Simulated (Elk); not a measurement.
# Bands of CrCl3 in the lowest magnetic state tried

How do the spin channels of CrCl3 fill?

Method: PBE with U = 3.50 eV on Cr d; all-electron APW+lo, Dirac cores, scalar-relativistic bands, in Elk 11.2.3 (patched build).

### 1. Set-up

It takes space group R-3 (No. 148, trigonal). Conventional cell: a = 5.996 Å, b = 5.996 Å, c = 17.885 Å, α = 90.00°, β = 90.00°, γ = 120.00°. Nearest to Cr lie 6 Cl at 2.35 Å. Nearest to Cl lie 2 Cr at 2.35 Å. Farther neighbours and most contacts between anions are not listed.

Structure file:

```cif
data_structure
_symmetry_space_group_name_H-M 'P 1'
_symmetry_Int_Tables_number 1
_cell_length_a 6.8940
_cell_length_b 6.8940
_cell_length_c 6.8940
_cell_angle_alpha 51.555
_cell_angle_beta 51.555
_cell_angle_gamma 51.555
_cell_volume 185.63
loop_
_atom_site_label
_atom_site_type_symbol
_atom_site_fract_x
_atom_site_fract_y
_atom_site_fract_z
_atom_site_occupancy
Cr1 Cr 0.33347 0.33347 0.33347 1
Cr2 Cr 0.66653 0.66653 0.66653 1
Cl3 Cl 0.71899 0.07438 0.43065 1
Cl4 Cl 0.92562 0.56935 0.28101 1
Cl5 Cl 0.07438 0.43065 0.71899 1
Cl6 Cl 0.56935 0.28101 0.92562 1
Cl7 Cl 0.28101 0.92562 0.56935 1
Cl8 Cl 0.43065 0.71899 0.07438 1
```

The cell comes from a database of computed structures and need not be the stable phase.

### 2. The magnetic state

Bands and densities of states are read from a converged potential, so the magnetic state comes first.

This is the lowest of the starts that converged (ferro ++).

The last three numbers of an atom's line are a seed field in its sphere. It points against the wanted moment and shrinks by the factor reducebf each loop.

Input file elk.in:

```
tasks
  0
  33
  73

xctype
  20

rgkmax
  7.0

nempty
  8

swidth
  0.003675

reducebf
  0.6

epsengy
  1e-05

maxscl
  100

lmaxi
  3

spinpol
  .true.

sppath
  './'

avec
  5.66550291477 3.27097963298 11.26604901093
  -5.66550291477 3.27097963298 11.26604901093
  0.00000000000 -6.54195926596 11.26604901093

atoms
  2
  'Cr.in'
  2
  0.3334694100 0.3334694100 0.3334694100   0.000000 0.000000 -0.300000
  0.6665305900 0.6665305900 0.6665305900   0.000000 0.000000 -0.300000
  'Cl.in'
  6
  0.7189922000 0.0743753200 0.4306540800   0.000000 0.000000 0.000000
  0.9256246800 0.5693459200 0.2810078000   0.000000 0.000000 0.000000
  0.0743753200 0.4306540800 0.7189922000   0.000000 0.000000 0.000000
  0.5693459200 0.2810078000 0.9256246800   0.000000 0.000000 0.000000
  0.2810078000 0.9256246800 0.5693459200   0.000000 0.000000 0.000000
  0.4306540800 0.7189922000 0.0743753200   0.000000 0.000000 0.000000

ngridk
  6 6 6

dft+u
  1 1
  1 2 0.128623 0.000000

plot3d
  0 0 0
  1 0 0
  0 1 0
  0 0 1
  35 35 35
```

Started as:

```
OMP_NUM_THREADS=4 elk
```

Numbers of over 12 decimals in the logs are rounded to 6 here.

Log:

```text
Warning(init1): few empty states an atom for a second variation :    8.000000000
 they are its basis, with spin, DFT+U, afieldc (12 by default), in Hartree-Fock and RDMFT; 30 and more for pressures
Warning(gndstate): forces or DFT+U at lmaxo under 8 : 6
  [figures from our tests cut]: type lmaxo 8 and lmaxapw 10

--- INFO.OUT ---
┌─────────────────────────┐
│ Elk code version 11.2.3 │
└─────────────────────────┘

All units are atomic (Hartree, Bohr, etc.)

┌─────────────────────────────────────────────────┐
│ Ground-state run starting from atomic densities │
└─────────────────────────────────────────────────┘

Lattice vectors :
   5.665502915       3.270979633       11.26604901
  -5.665502915       3.270979633       11.26604901
   0.000000000      -6.541959266       11.26604901

Species : 1 (Cr)
 parameters loaded from : Cr.in
 name : chromium
 nuclear charge    :   -24.00000000
 electronic charge :    24.00000000
 atomic mass :    94783.09202
 muffin-tin radius :    2.291611510
 number of radial points in muffin-tin :    993
 inner part over the whole radius :   0.9993740016E-02
 number on inner part of muffin-tin    :    699
 approximate nuclear radius :   0.6987106690E-04
 number of mesh points to nuclear radius :    329
 atomic positions (lattice), magnetic fields (Cartesian) :
  1 :   0.33346941  0.33346941  0.33346941    0.00000000  0.00000000 -0.30000000
  2 :  -0.33346941 -0.33346941 -0.33346941    0.00000000  0.00000000 -0.30000000

Species : 2 (Cl)
 parameters loaded from : Cl.in
 name : chlorine
 nuclear charge    :   -17.00000000
 electronic charge :    17.00000000
 atomic mass :    64626.86550
 muffin-tin radius :    2.100643884
 number of radial points in muffin-tin :    793
 inner part over the whole radius :   0.9938128158E-02
 number on inner part of muffin-tin    :    554
 approximate nuclear radius :   0.6305718926E-04
 number of mesh points to nuclear radius :    253
 atomic positions (lattice), magnetic fields (Cartesian) :
  1 :  -0.28100780  0.07437532  0.43065408    0.00000000  0.00000000  0.00000000
  2 :  -0.07437532 -0.43065408  0.28100780    0.00000000  0.00000000  0.00000000
  3 :   0.07437532  0.43065408 -0.28100780    0.00000000  0.00000000  0.00000000
  4 :  -0.43065408  0.28100780 -0.07437532    0.00000000  0.00000000  0.00000000
  5 :   0.28100780 -0.07437532 -0.43065408    0.00000000  0.00000000  0.00000000
  6 :   0.43065408 -0.28100780  0.07437532    0.00000000  0.00000000  0.00000000

Total number of atoms per unit cell :    8
Total muffin-tin volume :    333.7872930
 ratio of muffin-tin to unit cell volume :   0.2664591300

Spin treatment :
 spin-polarised
 global magnetic field (Cartesian) :    0.000000000       0.000000000       0.000000000
 collinear magnetisation in z-direction

Number of Bravais lattice symmetries :   12
Number of crystal symmetries         :    6
Crystal has inversion symmetry
Real symmetric eigensolver will be used

k-point grid :      6     6     6
k-point offset :    0.000000000       0.000000000       0.000000000
k-point set is reduced with full crystal symmetry group
Total number of k-points :       40

Muffin-tin radius times maximum |G+k| :    7.000000000
 using average radius
Maximum |G+k| for APW functions       :    3.258260239
Maximum (1/2)|G+k|²                   :    5.308129892
Maximum |G| for potential and density :    12.00000000
Constant for pseudocharge density :    7
 order of it for each species :   14  14
 order of it for pair densities of each species (exact exchange by exxq0 0: 14) :   11   9
Radial integration step length :    1

G-vector grid sizes :     50    50    50
Number of G-vectors :    36529

Maximum angular momentum used for
 APW functions            :    8
 outer part of muffin-tin :    6
 inner part of muffin-tin :    3

Number of empty states         :     64
Total number of valence states :    200
Total number of core states    :     80

Third-order local-orbitals added for an l without core states : T
Total number of local-orbitals :     76

Exchange-correlation functional :     20     0     0
 Perdew-Burke-Ernzerhof, Phys. Rev. Lett. 77, 3865 (1996)
 gradient requirement :    1
 generalised gradient approximation (GGA)

DFT+U calculation
 fully localised limit (FLL)
 see Phys. Rev. B 52, R5467 (1995)
 species : 1 (Cr), l = 2, U =   0.12862300, J =   0.00000000

Smearing type :    3
 Fermi-Dirac
Smearing width :   0.3675000000E-02
Effective electronic temperature (K) :    1160.473216

Mixing type :    3
 Broyden mixing, J. Phys. A: Math. Gen. 17, L317 (1984)

Kohn-Sham potential initialised from atomic data

┌──────────────────────────────┐
│ Self-consistent loop started │
└──────────────────────────────┘

┌─────────────────┐
│ Loop number : 1 │
└─────────────────┘

Energies :
 Fermi                       :     0.81395330578835E-01
 sum of occupied eigenvalues :     -2812.5189944954
 electron kinetic            :      4899.1608654163
 core electron kinetic       :      4595.6135901891
 Coulomb                     :     -9505.0807007838
 Coulomb potential           :     -7380.2279691688
 nuclear-nuclear             :     -633.33498166772
 electron-nuclear            :     -10378.201104026
 Hartree                     :      1506.4553849104
 Madelung                    :     -5814.9667161994
 xc potential                :     -331.23645793240
 xc effective B-field        :    -0.288184
 external B-field            :      0.000000
 exchange                    :     -259.69942116761
 correlation                 :     -6.135326
 DFT+U                       :     0.254402
 electron entropic           :    -0.13455447225467E-02
 total energy                :     -4871.5015265254
 (external B-field energy excluded from total)

Density of states at Fermi energy :    19.35096554
 (states/Hartree/unit cell)

Estimated indirect band gap :   0.2097541692E-01
 from k-point 17 to k-point 4
Estimated direct band gap   :   0.2169026328E-01
 at k-point 4

Charges :
 core                        :    80.00000000
 valence                     :    70.00000000
 interstitial                :    13.41999944
 muffin-tins (core leakage)
  species : 1 (Cr)
   atom 1                    :    21.50074737     ( -0.2207883245E-06)
   atom 2                    :    21.50074737     ( -0.2207883245E-06)
  species : 2 (Cl)
   atom 1                    :    15.59641764     (  0.3180660152E-04)
   atom 2                    :    15.59641764     (  0.3180660152E-04)
   atom 3                    :    15.59641764     (  0.3180660152E-04)
   atom 4                    :    15.59641764     (  0.3180660152E-04)
   atom 5                    :    15.59641764     (  0.3180660152E-04)
   atom 6                    :    15.59641764     (  0.3180660152E-04)
 total in muffin-tins        :    136.5800006
 total calculated charge     :    150.0007980
 total charge                :    150.0000000
 error                       :   0.7979983667E-03

Moments :
 interstitial                :   0.8112245409
 muffin-tins
  species : 1 (Cr)
   atom 1                    :    2.445767673
   atom 2                    :    2.445767673
  species : 2 (Cl)
   atom 1                    :   0.3844214087E-01
   atom 2                    :   0.3844214087E-01
   atom 3                    :   0.3844214087E-01
   atom 4                    :   0.3844214087E-01
   atom 5                    :   0.3844214087E-01
   atom 6                    :   0.3844214087E-01
 total in muffin-tins        :    5.122188191
 total moment                :    5.933412732

[... earlier loops left out ...]

┌──────────────────┐
│ Loop number : 23 │
└──────────────────┘

Energies :
 Fermi                       :     0.77374366317628E-01
 sum of occupied eigenvalues :     -2801.9305902308
 electron kinetic            :      4909.2031828581
 core electron kinetic       :      4594.0423585635
 Coulomb                     :     -9513.6707126851
 Coulomb potential           :     -7365.6965034617
 nuclear-nuclear             :     -633.33498166772
 electron-nuclear            :     -10409.771986711
 Hartree                     :      1529.4362556938
 Madelung                    :     -5830.8224609542
 xc potential                :     -345.05222018092
 xc effective B-field        :    -0.385049
 external B-field            :      0.000000
 exchange                    :     -260.69386809261
 correlation                 :     -6.146210
 DFT+U                       :     0.351631
 electron entropic           :    -0.14178699275691E-06
 total energy                :     -4870.9559774062
 (external B-field energy excluded from total)

Density of states at Fermi energy :   0.6738977994E-03
 (states/Hartree/unit cell)

Estimated indirect band gap :   0.9930586488E-01
 from k-point 4 to k-point 16
Estimated direct band gap   :   0.1003282348
 at k-point 31

Charges :
 core                        :    80.00000000
 valence                     :    70.00000000
 interstitial                :    12.87836776
 muffin-tins (core leakage)
  species : 1 (Cr)
   atom 1                    :    22.32999851     ( -0.2207926624E-06)
   atom 2                    :    22.32999851     ( -0.2207926624E-06)
  species : 2 (Cl)
   atom 1                    :    15.41027254     (  0.3217086910E-04)
   atom 2                    :    15.41027254     (  0.3217086910E-04)
   atom 3                    :    15.41027254     (  0.3217086910E-04)
   atom 4                    :    15.41027254     (  0.3217086910E-04)
   atom 5                    :    15.41027254     (  0.3217086910E-04)
   atom 6                    :    15.41027254     (  0.3217086910E-04)
 total in muffin-tins        :    137.1216322
 total calculated charge     :    150.0014267
 total charge                :    150.0000000
 error                       :   0.1426745221E-02

Moments :
 interstitial                :   0.3769904568
 muffin-tins
  species : 1 (Cr)
   atom 1                    :    2.916749858
   atom 2                    :    2.916749858
  species : 2 (Cl)
   atom 1                    :  -0.3515332988E-01
   atom 2                    :  -0.3515332988E-01
   atom 3                    :  -0.3515332988E-01
   atom 4                    :  -0.3515332988E-01
   atom 5                    :  -0.3515332988E-01
   atom 6                    :  -0.3515332988E-01
 total in muffin-tins        :    5.622579737
 total moment                :    5.999570194

┌──────────────────────────────┐
│ Self-consistent loop stopped │
└──────────────────────────────┘

Warning : forces or DFT+U at lmaxo under 8 : 6

Wrote STATE.OUT
```

The job ended after 14 min (4 threads of Arm Neoverse V1, shared host; peak memory 0.62 GiB; 51 min of CPU time).

Spin moment in the muffin-tin sphere by atom:

```csv
atom,spin moment in the muffin-tin sphere (μB)
Cr1,2.92
Cr2,2.92
Cl3,-0.04
Cl4,-0.04
Cl5,-0.04
Cl6,-0.04
Cl7,-0.04
Cl8,-0.04
```

Numbers from this step:

```
density of states at the Fermi level : 2.48e-5 states/eV/cell
moment between the spheres           : 0.3770 μB
magnetization                        : 6.000 μB
final state                          : ferromagnetic
```

### 3. Levels along a path and on the mesh

The potential is kept. Point names follow a standard table for this cell's lattice and can differ from other conventions. The density of states is interpolated from the levels on the mesh (so its value at the Fermi level can differ from the smeared one of the ground-state run), and the bands are solved anew along a path of special points.

Changes to elk.in since step 2:

```diff
@@ -1,5 +1,5 @@
 tasks
-  0
-  33
-  73
+  10
+  20
+  15
 
@@ -44,4 +44,4 @@
   2
-  0.3334694100 0.3334694100 0.3334694100   0.000000 0.000000 -0.300000
-  0.6665305900 0.6665305900 0.6665305900   0.000000 0.000000 -0.300000
+  0.3334694100 0.3334694100 0.3334694100   0.000000 0.000000 -0.000300
+  0.6665305900 0.6665305900 0.6665305900   0.000000 0.000000 -0.000300
   'Cl.in'
@@ -62,7 +62,14 @@
 
-plot3d
-  0 0 0
-  1 0 0
-  0 1 0
-  0 0 1
-  35 35 35
+wplot
+  300 60 1
+  -0.35000 0.25000
+
+plot1d
+  7 84
+  0.00000000 0.00000000 0.00000000
+  -0.50000000 -0.50000000 -0.50000000
+  -0.50000000 -0.22286470 -0.77713530
+  -0.22286470 0.22286470 -0.50000000
+  0.00000000 0.00000000 -0.50000000
+  0.00000000 0.00000000 0.00000000
+  0.00000000 0.36143235 -0.36143235
```

Started as:

```
OMP_NUM_THREADS=4 elk
```

Log:

```text
┌─────────────────────────────────┐
│ Elk code version 11.2.3 started │
└─────────────────────────────────┘

Info(readinput): the functional depends on the density's gradient
 muffin-tin radial points multiplied by    2.00000
 (not where nrmtscf is given)

┌───────────────────┐
│ Current task : 10 │
└───────────────────┘
Info(checkmt): changed muffin-tin radius of species 1 (Cr) from   2.4000 to   2.2916
Info(checkmt): changed muffin-tin radius of species 2 (Cl) from   2.2000 to   2.1006

Info(writedos):
 Total density of states written to TDOS.OUT

 Partial density of states written to PDOS_Sss_Aaaaa.OUT
 for all species and atoms

 Spin-quantisation axis :    0.000000000       0.000000000       1.000000000

 Eigenvalues of a random matrix symmetrised with the site
 symmetries in the Yₗₘ basis written to ELMIREP.OUT for all
 species and atoms. Degenerate eigenvalues correspond to
 irreducible representations of each site symmetry group

 Interstitial density of states written to IDOS.OUT

 Fermi energy is at zero in plots

 DOS units are states/Hartree/unit cell

┌───────────────────┐
│ Current task : 20 │
└───────────────────┘

Info(bandstr):
 Band structure plot written to BAND.OUT

 Fermi energy is at zero in plot

 Vertex location lines written to BANDLINES.OUT

┌───────────────────┐
│ Current task : 15 │
└───────────────────┘

Warning(init1): few empty states an atom for a second variation :    8.000000000
 they are its basis, with spin, DFT+U, afieldc (12 by default), in Hartree-Fock and RDMFT; 30 and more for pressures

Info(writelsj):
 muffin-tin L, S and J expectation values written to LSJ.OUT

┌──────────────────┐
│ Elk code stopped │
└──────────────────┘
```

Run time: 2.2 min. Hardware: 4 threads; peak memory 0.81 GiB.

Electronic bands along the path, in eV, zero at the Fermi level; # counts the bands kept:

```csv
point,up #23,up #24,up #25,up #26,down #15,down #16,down #17,down #18
Γ,-1.48,-1.48,1.53,1.53,-1.88,-1.80,-1.71,-1.70
0.46 of the way,-1.49,-1.49,1.46,1.47,-1.93,-1.93,-1.72,-1.72
T,-1.51,-1.51,1.42,1.42,-2.00,-2.00,-1.76,-1.76
halfway,-1.46,-1.42,1.41,1.47,-2.14,-2.06,-2.00,-1.88
H2,-1.53,-1.39,1.41,1.44,-2.26,-2.09,-1.95,-1.88
halfway,-1.53,-1.40,1.38,1.53,-2.24,-2.08,-1.93,-1.87
H0,-1.53,-1.39,1.41,1.44,-2.26,-2.09,-1.95,-1.88
halfway,-1.48,-1.38,1.42,1.50,-2.22,-2.07,-1.90,-1.82
L,-1.52,-1.33,1.44,1.52,-2.28,-2.03,-1.88,-1.71
halfway,-1.59,-1.40,1.45,1.54,-2.19,-1.95,-1.78,-1.72
Γ,-1.48,-1.48,1.53,1.53,-1.88,-1.80,-1.71,-1.70
halfway,-1.57,-1.42,1.46,1.52,-2.11,-2.05,-1.83,-1.73
S0,-1.53,-1.39,1.38,1.53,-2.24,-2.08,-1.93,-1.87
```

The density of states has structure finer than the step of the table below, so its rows give means over 1 eV, whole bins alone (the curve runs from -9.52 to 6.75 eV). Peaks (eV: height): up -4.8: 9.39, -1.7: 11.0, -1.5: 9.80, 1.5: 13.7; down 2.9: 10.1, 3.0: 10.8, 3.1: 10.9, 3.4: 16.0; Cr1 d up -3.4: 1.56, -3.1: 1.85, -2.6: 1.42, 1.5: 4.47; Cr1 d down 2.9: 3.89, 3.0: 4.24, 3.1: 4.28, 3.4: 6.18; Cl3 p up -4.1: 0.690, -2.6: 0.697, -1.7: 1.05, -1.5: 0.922.

Density of states against energy, zero at the Fermi level; means over each step; values in states/eV/cell:

```csv
energy (eV),up,down,Cr1 d up,Cr1 d down,Cl3 p up,Cl3 p down
-7,0,0,0,0,0,0
-6,1.07,0,0.0661,0,0.0784,0
-5,5.12,3.08,0.635,0.0319,0.347,0.280
-4,4.22,5.39,0.604,0.223,0.312,0.521
-3,6.29,4.46,1.14,0.129,0.433,0.478
-2,5.99,5.07,0.704,0.0495,0.539,0.599
-1,1.31,0,0.164,0,0.123,0
0,0,0,0,0,0,0
1,1.55,0,0.505,0,0.0536,0
2,2.45,0.322,0.773,0.115,0.100,0.00276
3,0,8.96,0,3.42,0,0.119
4,0,0.719,0,0.284,0,0.0121
5,1.1e-4,0,0,0,0,0
6,0.161,0.0667,2.1e-4,1.4e-4,0.00195,5.4e-4
```

### 4. Summary of results

| Quantity | Value |
| --- | --- |
| state | ferromagnetic |
| largest moment | 2.92 μB |

What this shows: Right at the Fermi level (the table gives means over its steps) the density of states is 0 states/eV a cell for spin up and 0 for spin down: a gap in both channels. Within the window shown, the centres of the Cr1 d states of the two spins lie 4.4 eV apart, a rough measure of the splitting of the spins, to which the U adds. The state is the lowest of the starts that converged. These are Kohn–Sham levels without spin–orbit coupling. With a GGA and lmaxo under 10 this build's totals carry angular errors that reach some ten meV an atom in oxides, so smaller differences are in doubt.

[Logs and program files are shortened in this print: banners, set-up blocks, solver, clock and traceback lines can be left out without a mark of their own.]

[Logs are printed without paths, hosts, clocks, repeated set-up lines and the standing remarks that a program may print on its own settings, such as how far it seeks lower states.]

[Hosts, paths, dates, database ids (printed as entryN), source tags and the programs' standing remarks are cut or masked in the printed files.]

[Where a cell is said to come from a database of computed structures, the database is the Materials Project.]
